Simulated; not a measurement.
**Si_Y in Y2S3 (Pnma), charge 0**

Wanted: the geometry of Si_Y at charge 0 in Y2S3 (Pnma), and the states that it brings. We take a cell of 60 host atoms with 1 Y taken out and 1 Si put in.

Main program and level: unnamed code; plane-wave PAW DFT, PBEsol; relaxation and single points of a defect supercell.

### Step 1. Starting point

The cell holds 60 atoms: 23 Y, 36 S and 1 Si. Its edges and angles: a = 10.539 Å, b = 11.486 Å, c = 10.284 Å, α = 90.0°, β = 90.0°, γ = 90.0°. It derives from Y2S3 (space group Pnma). Nearest the centre at fractional (0.307, 0.417, 0.503): Si27 at 0.00 Å, S11 at 2.80 Å, S31 at 2.80 Å, S19 at 2.80 Å, S39 at 2.80 Å, S14 at 2.81 Å, S34 at 2.81 Å, S29 at 2.81 Å.

Structure file:

```xyz
60
Lattice="10.5385 0.0000 0.0000 0.0000 11.4860 0.0000 0.0000 0.0000 10.2840" Properties=species:S:1:pos:R:3 pbc="T T T"
Y     5.1590    0.9572    1.9235
Y    10.4283    0.9572    3.2185
Y     5.3795    2.8715    8.3606
Y     0.1102    2.8715    7.0655
Y     7.3043    2.8715    5.1152
Y     2.0350    2.8715    0.0268
Y     3.2342    0.9572    5.1689
Y     8.5035    0.9572   10.2572
S     5.7479    0.9572    6.4352
S     0.4786    0.9572    8.9909
S     4.7907    2.8715    3.8488
S    10.0600    2.8715    1.2932
S     6.5346    2.8715    0.5723
S     1.2653    2.8715    4.5697
S     4.0039    0.9572    9.7117
S     9.2732    0.9572    5.7144
S     7.6761    0.9572    3.1003
S     2.4068    0.9572    2.0417
S     2.8625    2.8715    7.1837
S     8.1317    2.8715    8.2424
Y     5.1590    4.7858    1.9235
Y    10.4283    4.7858    3.2185
Y     5.3795    6.7002    8.3606
Y     0.1102    6.7002    7.0655
Y     7.3043    6.7002    5.1152
Y     2.0350    6.7002    0.0268
Si    3.2342    4.7858    5.1689
Y     8.5035    4.7858   10.2572
S     5.7479    4.7858    6.4352
S     0.4786    4.7858    8.9909
S     4.7907    6.7002    3.8488
S    10.0600    6.7002    1.2932
S     6.5346    6.7002    0.5723
S     1.2653    6.7002    4.5697
S     4.0039    4.7858    9.7117
S     9.2732    4.7858    5.7144
S     7.6761    4.7858    3.1003
S     2.4068    4.7858    2.0417
S     2.8625    6.7002    7.1837
S     8.1317    6.7002    8.2424
Y     5.1590    8.6145    1.9235
Y    10.4283    8.6145    3.2185
Y     5.3795   10.5289    8.3606
Y     0.1102   10.5289    7.0655
Y     7.3043   10.5289    5.1152
Y     2.0350   10.5289    0.0268
Y     3.2342    8.6145    5.1689
Y     8.5035    8.6145   10.2572
S     5.7479    8.6145    6.4352
S     0.4786    8.6145    8.9909
S     4.7907   10.5289    3.8488
S    10.0600   10.5289    1.2932
S     6.5346   10.5289    0.5723
S     1.2653   10.5289    4.5697
S     4.0039    8.6145    9.7117
S     9.2732    8.6145    5.7144
S     7.6761    8.6145    3.1003
S     2.4068    8.6145    2.0417
S     2.8625   10.5289    7.1837
S     8.1317   10.5289    8.2424
```

The host's dielectric constants go in as inputs: (8.76, 8.51, 9.09) for the electrons alone, (17.61, 17.53, 18.94) with the ions, computed on the host (DFPT, PBEsol).

The cell's shortest repeat is 10.3 Å.

The total moment is held at 1 μB.

### Step 2. Relaxation, PBEsol

Random displacements of about 0.08 Å break the site symmetry at the start, so that the relaxation can reach a distorted minimum if there is one. Forces are taken at one point at (¼, ¼, ¼). The electron count is odd, so at least one spin is unpaired; this run locks the moment at 1 μB.

Contents of q0_M1.relax/input.yaml:

```yaml
crystal:
  lattice:
    - [10.5385497, 0.0, 0.0]
    - [0.0, 11.48603221, 0.0]
    - [0.0, 0.0, 10.2840407]
  atoms:
    - { symbol: "Y", position: [0.48953918, 0.08333333, 0.18703628] }
    - { symbol: "Y", position: [0.98953918, 0.08333333, 0.31296372] }
    - { symbol: "Y", position: [0.51046082, 0.25, 0.81296372] }
    - { symbol: "Y", position: [0.01046082, 0.25, 0.68703628] }
    - { symbol: "Y", position: [0.69310529, 0.25, 0.49738964] }
    - { symbol: "Y", position: [0.19310529, 0.25, 0.00261036] }
    - { symbol: "Y", position: [0.30689471, 0.08333333, 0.50261036] }
    - { symbol: "Y", position: [0.80689471, 0.08333333, 0.99738964] }
    - { symbol: S, position: [0.54541285, 0.08333333, 0.62574732] }
    - { symbol: S, position: [0.04541285, 0.08333333, 0.87425268] }
    - { symbol: S, position: [0.45458715, 0.25, 0.37425268] }
    - { symbol: S, position: [0.95458715, 0.25, 0.12574732] }
    - { symbol: S, position: [0.62006841, 0.25, 0.05565344] }
    - { symbol: S, position: [0.12006841, 0.25, 0.44434656] }
    - { symbol: S, position: [0.37993159, 0.08333333, 0.94434656] }
    - { symbol: S, position: [0.87993159, 0.08333333, 0.55565344] }
    - { symbol: S, position: [0.72838165, 0.08333333, 0.30147189] }
    - { symbol: S, position: [0.22838165, 0.08333333, 0.19852811] }
    - { symbol: S, position: [0.27161835, 0.25, 0.69852811] }
    - { symbol: S, position: [0.77161835, 0.25, 0.80147189] }
    - { symbol: "Y", position: [0.48953918, 0.41666667, 0.18703628] }
    - { symbol: "Y", position: [0.98953918, 0.41666667, 0.31296372] }
    - { symbol: "Y", position: [0.51046082, 0.58333333, 0.81296372] }
    - { symbol: "Y", position: [0.01046082, 0.58333333, 0.68703628] }
    - { symbol: "Y", position: [0.69310529, 0.58333333, 0.49738964] }
    - { symbol: "Y", position: [0.19310529, 0.58333333, 0.00261036] }
    - { symbol: Si, position: [0.30689471, 0.41666667, 0.50261036] }
    - { symbol: "Y", position: [0.80689471, 0.41666667, 0.99738964] }
    - { symbol: S, position: [0.54541285, 0.41666667, 0.62574732] }
    - { symbol: S, position: [0.04541285, 0.41666667, 0.87425268] }
    - { symbol: S, position: [0.45458715, 0.58333333, 0.37425268] }
    - { symbol: S, position: [0.95458715, 0.58333333, 0.12574732] }
    - { symbol: S, position: [0.62006841, 0.58333333, 0.05565344] }
    - { symbol: S, position: [0.12006841, 0.58333333, 0.44434656] }
    - { symbol: S, position: [0.37993159, 0.41666667, 0.94434656] }
    - { symbol: S, position: [0.87993159, 0.41666667, 0.55565344] }
    - { symbol: S, position: [0.72838165, 0.41666667, 0.30147189] }
    - { symbol: S, position: [0.22838165, 0.41666667, 0.19852811] }
    - { symbol: S, position: [0.27161835, 0.58333333, 0.69852811] }
    - { symbol: S, position: [0.77161835, 0.58333333, 0.80147189] }
    - { symbol: "Y", position: [0.48953918, 0.75, 0.18703628] }
    - { symbol: "Y", position: [0.98953918, 0.75, 0.31296372] }
    - { symbol: "Y", position: [0.51046082, 0.91666667, 0.81296372] }
    - { symbol: "Y", position: [0.01046082, 0.91666667, 0.68703628] }
    - { symbol: "Y", position: [0.69310529, 0.91666667, 0.49738964] }
    - { symbol: "Y", position: [0.19310529, 0.91666667, 0.00261036] }
    - { symbol: "Y", position: [0.30689471, 0.75, 0.50261036] }
    - { symbol: "Y", position: [0.80689471, 0.75, 0.99738964] }
    - { symbol: S, position: [0.54541285, 0.75, 0.62574732] }
    - { symbol: S, position: [0.04541285, 0.75, 0.87425268] }
    - { symbol: S, position: [0.45458715, 0.91666667, 0.37425268] }
    - { symbol: S, position: [0.95458715, 0.91666667, 0.12574732] }
    - { symbol: S, position: [0.62006841, 0.91666667, 0.05565344] }
    - { symbol: S, position: [0.12006841, 0.91666667, 0.44434656] }
    - { symbol: S, position: [0.37993159, 0.75, 0.94434656] }
    - { symbol: S, position: [0.87993159, 0.75, 0.55565344] }
    - { symbol: S, position: [0.72838165, 0.75, 0.30147189] }
    - { symbol: S, position: [0.22838165, 0.75, 0.19852811] }
    - { symbol: S, position: [0.27161835, 0.91666667, 0.69852811] }
    - { symbol: S, position: [0.77161835, 0.91666667, 0.80147189] }
  host:
    repeats: [1, 3, 1]
    atoms:
      - { symbol: "Y", position: [0.48953918, 0.25, 0.18703628] }
      - { symbol: "Y", position: [0.98953918, 0.25, 0.31296372] }
      # ... 18 more atoms of the perfect host
basis:
  ecutwfc: 420
  xc_grid: 2
hamiltonian:
  xc: pbesol
kpoints:
  mp_grid: { grid: [1, 1, 1], shift: [0.25, 0.25, 0.25] }
magnetization:
  spin_polarized: true
  initial_magnetization: 1
  spin_locking: { lock_magnetization: hard }
scf:
  occupations: { method: fixed }
  max_iter: 100
output:
  forces: true
  charged_corrections:
    epsilon: [8.76, 8.51, 9.09]
    static_epsilon: [17.61, 17.53, 18.94]
    defect_position: [0.308155, 0.416667, 0.504586]
relax:
  f_tol: 0.02
  max_steps: 80
  random_displacement: { amplitude: 0.08, seed: 4650 }
checkpoint:
  write: "../q0_M1.relax.run"
  compress: false
  write_wavefunctions: true
  write_every: 100000
```

The run is started by

```console
$ dft run input.yaml --threads 4 --pin off --max-ram 6594MiB --backend cpu --events-out ev --progress --plain --runs-dir out
```

Numbers of over 12 decimals in the logs are rounded to 6 here.

What it wrote:

```text
[... repeated set-up lines and file paths are left out, and long positions are rounded to six places ...]
Engine: dft, x86_64-unknown-linux-gnu
Pseudopotentials: kind: paw
Pseudopotential: Y, paw, valence charge 11, recommended cutoff 420 eV (normal), Y.paw
Pseudopotential: S, paw, valence charge 6, recommended cutoff 420 eV (normal), S.paw
Pseudopotential: Si, paw, valence charge 4, recommended cutoff 420 eV (normal), Si.paw
Functional definition: PBEsol
  exchange = pbesol_x
  correlation = pbesol_c
Crystal: 60 atoms, lattice volume = 1244.843 Å³
Basis set: ecut = 420 eV, 24355 PW (Γ), exchange–correlation on 144×160×144 points (8 copies of the dense FFT grid, shifted against one another)
Bands: 297, of which v1, the nominal top of the filled ones, is band 237 counted from 1 (236 counted from 0)
Symmetry: 1 space group operations
k-points: 1
Non-local potential: Y, projectors of the file, l = 0: 3, l = 1: 2, l = 2: 2, l = 3: 1
Non-local potential: S, projectors of the file, l = 0: 2, l = 1: 2, l = 2: 2
Non-local potential: Si, projectors of the file, l = 0: 2, l = 1: 2, l = 2: 2
PAW form: soft (Blöchl's): semilocal exchange-correlation on the pseudo side does not see the compensation charge
PAW frozen core: Y, regenerated for the run's functional, and the local potential with it (the file was generated under x = pbe(κ = 0.804, μ = 0.219515), c = pbe(β = 0.066725))
PAW frozen core: S, regenerated for the run's functional, and the local potential with it (the file was generated under x = pbe(κ = 0.804, μ = 0.219515), c = pbe(β = 0.066725))
PAW frozen core: Si, regenerated for the run's functional, and the local potential with it (the file was generated under x = pbe(κ = 0.804, μ = 0.219515), c = pbe(β = 0.066725))
PAW one-centre angular grid: Y, 590 points (default); XC on 64 Gauss nodes
PAW one-centre angular grid: S, 110 points (default); XC on 64 Gauss nodes
PAW one-centre angular grid: Si, 110 points (default); XC on 64 Gauss nodes
Initial density: superposition of atomic densities (chi_scale 0.1, normalization cell, long waves kept (reshape's long-wave potential 0.23 eV rms))
Starting moments: Σ|m| = 1 μB on 60 of 60 sites
Initial wavefunctions: pseudopotential atomic-orbital guess
Functional: x = pbesol(κ = 0.804, μ = 0.123457), c = pbesol(β = 0.046)
SCF iter   1: F=—  HF=-119894.389307 eV  |F-HF|=—  |Δ(HF+E_count)|=         —  Δρ=1.69e-2 (↑1.66e-2 ↓1.69e-2)  dr2=4.65e1  dr2_m=4.32e-3  M=1.000 μB ∫|m|=1.002 μB  β_m=0.30  ethr=3.10e-3  ⟨swp⟩=4.0  Hψ=1860  notcnv=0  defer=114
preconditioner: auto → Resta (q_TF=auto, 2.322 Å⁻¹)  ε∞=6.1  [insulator: Δε(μ)=0.312 eV  Ē_g=7.889 eV  n_scr=260 (ndim 8)  ℏωp=17.9 eV  f_vac=0.000  ε∞_Penn≈6.1]
spin=Collinear: Resta preconditioning applied to the charge; magnetization (m = ρ↑ − ρ↓) channel mixes plain (no charge-response kernel on spin).
SCF iter   2: F=—  HF=-119888.985794 eV  |F-HF|=—  |Δ(HF+E_count)|=    5.40e0  Δρ=1.14e-2 (↑1.05e-2 ↓1.14e-2)  dr2=1.22e1  dr2_m=2.59e-2  M=1.000 μB ∫|m|=1.006 μB  β_m=0.48  ethr=3.10e-3  ⟨swp⟩=2.5  Hψ=721  notcnv=0  defer=116
SCF iter   3: F=—  HF=-119886.695647 eV  |F-HF|=—  |Δ(HF+E_count)|=    2.29e0  Δρ=4.31e-3 (↑4.19e-3 ↓4.31e-3)  dr2=1.36e0  dr2_m=1.71e-3  M=1.000 μB ∫|m|=1.042 μB  β_m=0.63  ethr=2.58e-3  ⟨swp⟩=3.0  Hψ=840  notcnv=0  defer=117
SCF iter   4: F=—  HF=-119886.561525 eV  |F-HF|=—  |Δ(HF+E_count)|=   1.34e-1  Δρ=3.48e-3 (↑1.09e-3 ↓3.48e-3)  dr2=6.35e-1  dr2_m=3.23e-2  M=1.000 μB ∫|m|=1.055 μB  β_m=0.73  ethr=2.87e-4  ⟨swp⟩=3.5  Hψ=862  notcnv=0  defer=117
SCF iter   5: F=—  HF=-119886.530820 eV  |F-HF|=—  |Δ(HF+E_count)|=   3.07e-2  Δρ=1.49e-3 (↑7.90e-4 ↓1.49e-3)  dr2=1.05e-1  dr2_m=5.77e-3  M=1.000 μB ∫|m|=1.049 μB  β_m=0.65  ethr=1.34e-4  ⟨swp⟩=3.0  Hψ=710  notcnv=0  defer=117
SCF iter   6: F=—  HF=-119886.522674 eV  |F-HF|=—  |Δ(HF+E_count)|=   8.15e-3  Δρ=4.40e-4 (↑3.79e-4 ↓4.40e-4)  dr2=9.27e-3  dr2_m=8.68e-4  M=1.000 μB ∫|m|=1.055 μB  β_m=0.80  ethr=2.22e-5  ⟨swp⟩=2.0  Hψ=858  notcnv=0  defer=117
SCF iter   7: F=—  HF=-119886.526061 eV  |F-HF|=—  |Δ(HF+E_count)|=   3.39e-3  Δρ=1.03e-3 (↑1.51e-4 ↓1.03e-3)  dr2=3.91e-2  dr2_m=3.49e-3  M=1.000 μB ∫|m|=1.067 μB  β_m=0.80  ethr=1.96e-6  ⟨swp⟩=2.0  Hψ=749  notcnv=0  defer=117
SCF iter   8: F=—  HF=-119886.525344 eV  |F-HF|=—  |Δ(HF+E_count)|=   7.17e-4  Δρ=2.57e-4 (↑6.86e-5 ↓2.57e-4)  dr2=2.07e-3  dr2_m=2.21e-4  M=1.000 μB ∫|m|=1.066 μB  β_m=0.81  ethr=1.96e-6  ⟨swp⟩=2.5  Hψ=724  notcnv=0  defer=117
SCF iter   9: F=—  HF=-119886.525365 eV  |F-HF|=—  |Δ(HF+E_count)|=   2.04e-5  Δρ=1.33e-4 (↑2.49e-5 ↓1.33e-4)  dr2=5.95e-4  dr2_m=5.54e-5  M=1.000 μB ∫|m|=1.068 μB  β_m=0.81  ethr=4.38e-7  ⟨swp⟩=2.5  Hψ=726  notcnv=0  defer=117
SCF iter  10: F=—  HF=-119886.525360 eV  |F-HF|=—  |Δ(HF+E_count)|=   4.52e-6  Δρ=4.18e-5 (↑9.54e-6 ↓4.18e-5)  dr2=8.08e-5  dr2_m=5.34e-6  M=1.000 μB ∫|m|=1.069 μB  β_m=0.90  ethr=1.26e-7  ⟨swp⟩=1.5  Hψ=591  notcnv=0  defer=117
SCF iter  11: F=—  HF=-119886.525359 eV  |F-HF|=—  |Δ(HF+E_count)|=   1.08e-6  Δρ=1.56e-5 (↑3.21e-6 ↓1.56e-5)  dr2=1.27e-5  dr2_m=6.54e-7  M=1.000 μB ∫|m|=1.070 μB  β_m=0.79  ethr=1.71e-8  ⟨swp⟩=2.0  Hψ=703  notcnv=0  defer=117
SCF iter  12: F=-119886.525359 eV  HF=-119886.525359 eV  |F-HF|=4.82e-8  |Δ(HF+E_count)|=   5.59e-7  Δρ=1.92e-6 (↑1.33e-6 ↓1.92e-6)  dr2=1.35e-7  dr2_m=1.40e-8  M=1.000 μB ∫|m|=1.070 μB  ethr=2.11e-9  ⟨swp⟩=4.0  Hψ=1241  notcnv=0
SCF 1 converged in 12 iterations: F = -119886.525359 eV  dr2 = 1.35e-7
  greatest PAW one-centre occupation: 0.993 electrons in one spin orbital (limit 2), on the Y atom at site 1 (counted from 0), in its partial waves of l = 0
relax step   1: F+E_penalty+E_count = -119886.52535868 eV  Δ(F+E_penalty+E_count) = +0.000e0 eV  max|allowed force component| = 1.072e0 eV/Å  Δτ_max = 0.0000 Å  (12 SCF iters, dr2 threshold 1.00e-5 eV, accepted)
[... the SCF cycles and remarks between the steps are left out from here to the last step ...]
relax step   2: F+E_penalty+E_count = -119887.71752990 eV  Δ(F+E_penalty+E_count) = -1.192e0 eV  max|allowed force component| = 1.149e0 eV/Å  Δτ_max = 0.1963 Å  (8 SCF iters, dr2 threshold 7.19e-5 eV, accepted)
relax step   3: F+E_penalty+E_count = -119888.54822352 eV  Δ(F+E_penalty+E_count) = -8.307e-1 eV  max|allowed force component| = 1.120e0 eV/Å  Δτ_max = 0.1947 Å  (6 SCF iters, dr2 threshold 8.25e-5 eV, accepted)
relax step   4: F+E_penalty+E_count = -119888.91223258 eV  Δ(F+E_penalty+E_count) = -3.640e-1 eV  max|allowed force component| = 5.532e-1 eV/Å  Δτ_max = 0.1952 Å  (6 SCF iters, dr2 threshold 1.00e-4 eV, accepted)
relax step   5: F+E_penalty+E_count = -119889.05117462 eV  Δ(F+E_penalty+E_count) = -1.389e-1 eV  max|allowed force component| = 3.695e-1 eV/Å  Δτ_max = 0.1951 Å  (6 SCF iters, dr2 threshold 7.47e-5 eV, accepted)
relax step   6: F+E_penalty+E_count = -119889.09662482 eV  Δ(F+E_penalty+E_count) = -4.545e-2 eV  max|allowed force component| = 2.904e-1 eV/Å  Δτ_max = 0.1320 Å  (6 SCF iters, dr2 threshold 3.33e-5 eV, accepted)
relax step   7: F+E_penalty+E_count = -119889.11428610 eV  Δ(F+E_penalty+E_count) = -1.766e-2 eV  max|allowed force component| = 9.484e-2 eV/Å  Δτ_max = 0.0571 Å  (5 SCF iters, dr2 threshold 3.76e-5 eV, accepted)
relax step   8: F+E_penalty+E_count = -119889.11672791 eV  Δ(F+E_penalty+E_count) = -2.442e-3 eV  max|allowed force component| = 3.248e-2 eV/Å  Δτ_max = 0.0129 Å  (5 SCF iters, dr2 threshold 9.59e-7 eV, accepted)
SCF iter   1: F=—  HF=-119889.117102 eV  |F-HF|=—  |Δ(HF+E_count)|=         —  Δρ=8.39e-5 (↑7.97e-5 ↓8.39e-5)  dr2=3.85e-4  dr2_m=1.79e-6  M=1.000 μB ∫|m|=1.065 μB  β_m=0.30  ethr=8.94e-7  ⟨swp⟩=4.0  Hψ=1097  notcnv=0  defer=117
SCF iter   2: F=—  HF=-119889.117061 eV  |F-HF|=—  |Δ(HF+E_count)|=   4.15e-5  Δρ=5.98e-5 (↑5.67e-5 ↓5.98e-5)  dr2=1.77e-4  dr2_m=1.06e-6  M=1.000 μB ∫|m|=1.065 μB  β_m=0.63  ethr=8.14e-8  ⟨swp⟩=1.0  Hψ=632  notcnv=0  defer=112
SCF iter   3: F=—  HF=-119889.117019 eV  |F-HF|=—  |Δ(HF+E_count)|=   4.23e-5  Δρ=8.91e-6 (↑8.87e-6 ↓8.91e-6)  dr2=3.35e-6  dr2_m=6.34e-8  M=1.000 μB ∫|m|=1.065 μB  β_m=0.76  ethr=3.74e-8  ⟨swp⟩=2.0  Hψ=903  notcnv=0  defer=112
SCF iter   4: F=—  HF=-119889.117656 eV  |F-HF|=—  |Δ(HF+E_count)|=   6.38e-4  Δρ=1.99e-6 (↑1.99e-6 ↓1.85e-6)  dr2=2.13e-7  dr2_m=3.02e-9  M=1.000 μB ∫|m|=1.065 μB  β_m=0.84  ethr=7.08e-10  ⟨swp⟩=3.0  Hψ=835  notcnv=0  defer=112
SCF iter   5: F=-119889.117656 eV  HF=-119889.117656 eV  |F-HF|=1.82e-9  |Δ(HF+E_count)|=   2.42e-8  Δρ=5.06e-7 (↑5.06e-7 ↓4.96e-7)  dr2=1.83e-8  dr2_m=1.15e-10  M=1.000 μB ∫|m|=1.065 μB  ethr=2.11e-11  ⟨swp⟩=3.5  Hψ=1497  notcnv=0
SCF 9 converged in 5 iterations: F = -119889.117656 eV  dr2 = 1.83e-8
relax step   9: F+E_penalty+E_count = -119889.11765627 eV  Δ(F+E_penalty+E_count) = -9.284e-4 eV  max|allowed force component| = 6.233e-3 eV/Å  Δτ_max = 0.0048 Å  (5 SCF iters, accepted)
NSCF: frozen V_eff on 1 k-points
the band table was solved once a step of the walk had ended and its energy, with any forces and stress, was formed, with the checks that follow a solve (2644 applications of the Hamiltonian). They found nothing against the state; [...]
SCF converged after 5 iterations
Magnetization: 1.0000 μB (237.0000 up, 236.0000 down)
Absolute magnetization: 1.0662 μB (∫|ρ↑−ρ↓|, with the PAW one-centre terms)
Spin contamination: 0.0030 ħ² per cell (⟨S²⟩ above its minimum at these occupations)
Per-site moments (μB) at R_I (Å): [(0.00463631, 1.113633), (0.00211512, 1.099947), (-0.000131157, 1.103165), [... 57 left out ...]
Free energy (F): -119889.117656 eV
Harris-Foulkes:  -119889.117656 eV  (|F-HF|=1.82e-9)
Internal energy: -119889.117656 eV  (E = F + TS)
E sigma→0 (E₀):  -119889.117656 eV
Fermi energy:    9.092753 (↑ 9.092753, ↓ 8.946083) eV
--- Per-component energies (eV) ---
  E_band       = -2050.410819
  E_kinetic    = 10963.664972
  E_local      = -16612.470000  (includes V_loc(G=0)·N_el)
  E_nonlocal   = 2225.957598
  E_hartree    = 5318.933469
  E_xc         = -7526.064066
  E_vxc        = -7831.659819  (∫ρ·V_xc dr)
  E_paw        = -85316.273183  (= ΣΔE_a)
  E_vpaw       = -1433.771001  (= ΣTr[D̂ρ^β])
  E_aug_tail   = 0.000120  (compensation charges beyond the density's cutoff)
  E_ewald      = -28948.550074
  E_core_change = 5.683509  (= ΣΔE_core)
  E_smearing   = -0.000000  (= −TS)
  E_closure    = 0.000000  (closes the sum)
  Σ components = -119889.117656   (vs F -119889.117656, Δ=0.00e0)
--- Forces (eV/Å), atoms counted from 1 ---
  atom   1  Y     -0.00021803     0.00052592    -0.00254756
  atom   2  Y     -0.00076892     0.00076432     0.00116520
  [... 8 atoms left out ...]
  atom  11  S     -0.00054467    -0.00249711     0.00158908
  [... 2 atoms left out ...]
  atom  14  S      0.00274260    -0.00066373     0.00158476
  [... 4 atoms left out ...]
  atom  19  S     -0.00341005    -0.00235548    -0.00086668
  [... 1 atom left out ...]
  atom  21  Y     -0.00024418    -0.00110524    -0.00623257
  [... 5 atoms left out ...]
  atom  27  Si    -0.00206364     0.00074728    -0.00241593
  [... 1 atom left out ...]
  atom  29  S      0.00540215     0.00010970     0.00204514
  [... 1 atom left out ...]
  atom  31  S     -0.00077807     0.00148151     0.00256335
  [... 2 atoms left out ...]
  atom  34  S      0.00287013     0.00034204     0.00046805
  [... 3 atoms left out ...]
  atom  38  S     -0.00365403     0.00007880     0.00325397
  atom  39  S     -0.00207638     0.00016472    -0.00094359
  [... 21 atoms left out ...]
  max |Σ_I F_I| component: 4.12e-5 eV/Å
--- Band table (eV) ---
  k-point 0 ↑: bands = ["-32.9012", "-32.8952", "-32.8832", "-32.8606", [... 289 left out ...] "13.4602", "13.4743", "13.5049", "13.5100"]
  k-point 0 ↓: bands = ["-32.9002", "-32.8941", "-32.8817", "-32.8591", [... 289 left out ...] "13.4698", "13.4859", "13.5115", "13.5210"]
--- Relaxed structure (9 steps of the walk, 9 accepted, 0 SCFs on fresh bases) ---
  F+E_penalty+E_count = -119889.11765627 eV   max|allowed force component| = 6.233e-3 eV/Å
  atoms:
    - { symbol: Y, position: [0.489346, 0.083633, 0.185232] }
    - { symbol: Y, position: [0.987940, 0.082693, 0.313144] }
    [... 8 atoms left out ...]
    - { symbol: S, position: [0.453645, 0.247631, 0.373851] }
    [... 2 atoms left out ...]
    - { symbol: S, position: [0.116316, 0.243885, 0.445482] }
    [... 4 atoms left out ...]
    - { symbol: S, position: [0.280213, 0.260739, 0.695230] }
    [... 1 atom left out ...]
    - { symbol: Y, position: [0.484829, 0.416411, 0.196103] }
    [... 5 atoms left out ...]
    - { symbol: Si, position: [0.338791, 0.416409, 0.583721] }
    [... 1 atom left out ...]
    - { symbol: S, position: [0.545496, 0.416350, 0.629081] }
    [... 1 atom left out ...]
    - { symbol: S, position: [0.454244, 0.586114, 0.373525] }
    [... 2 atoms left out ...]
    - { symbol: S, position: [0.116530, 0.588890, 0.445332] }
    [... 3 atoms left out ...]
    - { symbol: S, position: [0.223296, 0.416719, 0.191058] }
    - { symbol: S, position: [0.280636, 0.572392, 0.695368] }
    [... 21 atoms left out ...]
```

The job ended after 87 s (4 threads of AMD EPYC 9R45, shared host; peak memory 3.9 GiB).

[end of part 1 of 3]

[Logs are printed without paths, hosts, clocks, repeated set-up lines and the standing remarks that a program may print on its own settings, such as how far it seeks lower states.]

[Hosts, paths, dates, database ids (printed as entryN), source tags and the programs' standing remarks are cut or masked in the printed files.]

[A defect's name tells the site on which it was built; relaxed atoms can leave that site.]

[For some hosts the program warned that the k-mesh of the response run may be too coarse for force constants and the static dielectric constant; such warnings are not shown here.]
